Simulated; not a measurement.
The system is NiPtF6, space group R-3.

```cif
data_structure
_symmetry_space_group_name_H-M 'P 1'
_symmetry_Int_Tables_number 1
_cell_length_a 5.3754
_cell_length_b 10.7509
_cell_length_c 9.5538
_cell_angle_alpha 27.295
_cell_angle_beta 49.305
_cell_angle_gamma 54.589
_cell_volume 191.96
loop_
_atom_site_label
_atom_site_type_symbol
_atom_site_fract_x
_atom_site_fract_y
_atom_site_fract_z
_atom_site_occupancy
Ni1 Ni 0.50000 0.00000 0.50000 1
Ni2 Ni 0.50000 0.50000 0.50000 1
Pt3 Pt 0.00000 0.00000 0.00000 1
Pt4 Pt 0.00000 0.50000 0.00000 1
F5 F 0.24200 0.87250 0.88200 1
F6 F 0.24200 0.37250 0.88200 1
F7 F 0.88200 0.80750 0.62700 1
F8 F 0.88200 0.30750 0.62700 1
F9 F 0.62700 0.32000 0.24200 1
F10 F 0.62700 0.82000 0.24200 1
F11 F 0.75800 0.12750 0.11800 1
F12 F 0.75800 0.62750 0.11800 1
F13 F 0.11800 0.19250 0.37300 1
F14 F 0.11800 0.69250 0.37300 1
F15 F 0.37300 0.68000 0.75800 1
F16 F 0.37300 0.18000 0.75800 1
```

Method: PBEsol with U = 7.8 eV on Ni d; plane-wave spin-polarised DFT, collinear, default PAW files, self-consistent single point. Settings: cutoff 420 eV, 8×4×8 k-mesh, Fermi-Dirac occupations, smearing width 0.05 eV, search for lower states off, initial order antiferro q=(0,1/2,1/2) +-, supercell matrix ([1, 0, 0], [0, 2, 0], [0, 1, 1]), start orbitals matrices of the lowest run so far, PAW set soft 2, starting moments on Ni, summing to 0 μB. Functional: PBEsol with U = 7.8 eV on Ni d. The cell is a database entry; whether it is the phase that this substance takes at low temperature was not checked, so the results belong to this structure alone. The program's own search for lower states was off in the run that this rests on.

Predict the site moment.

Opposed moments of equal size cancel, so the cell has no net moment. Symmetry leaves 5 kinds of site among the 16 atoms, and equivalent atoms carry values of equal size. Of the site moment by atom, the largest in size is 1.75 μB, on Ni1.

Site moment by atom:

```csv
atom,site moment (μB)
Ni1,1.75
Ni2,-1.75
Pt3,-0.01
Pt4,0.01
F5,0.02
F6,-0.02
F7,0.02
F8,-0.02
F9,0.02
F10,-0.02
F11,0.02
F12,-0.02
F13,0.02
F14,-0.02
F15,0.02
F16,-0.02
```

The run (SCF, PBEsol+U, spin-polarised, NiPtF6, 16 atoms, k-mesh 8×4×8, cutoff 420 eV) took 73 s on 4 threads of Arm Neoverse V1, shared host.

[Logs and program files are shortened in this print: banners, set-up blocks, solver, clock and traceback lines can be left out without a mark of their own.]

[Logs are printed without paths, hosts, clocks, repeated set-up lines and the standing remarks that a program may print on its own settings, such as how far it seeks lower states.]

[Hosts, paths, dates, database ids (printed as entryN), source tags and the programs' standing remarks are cut or masked in the printed files.]

[Where a cell is said to come from a database of computed structures, the database is the Materials Project.]
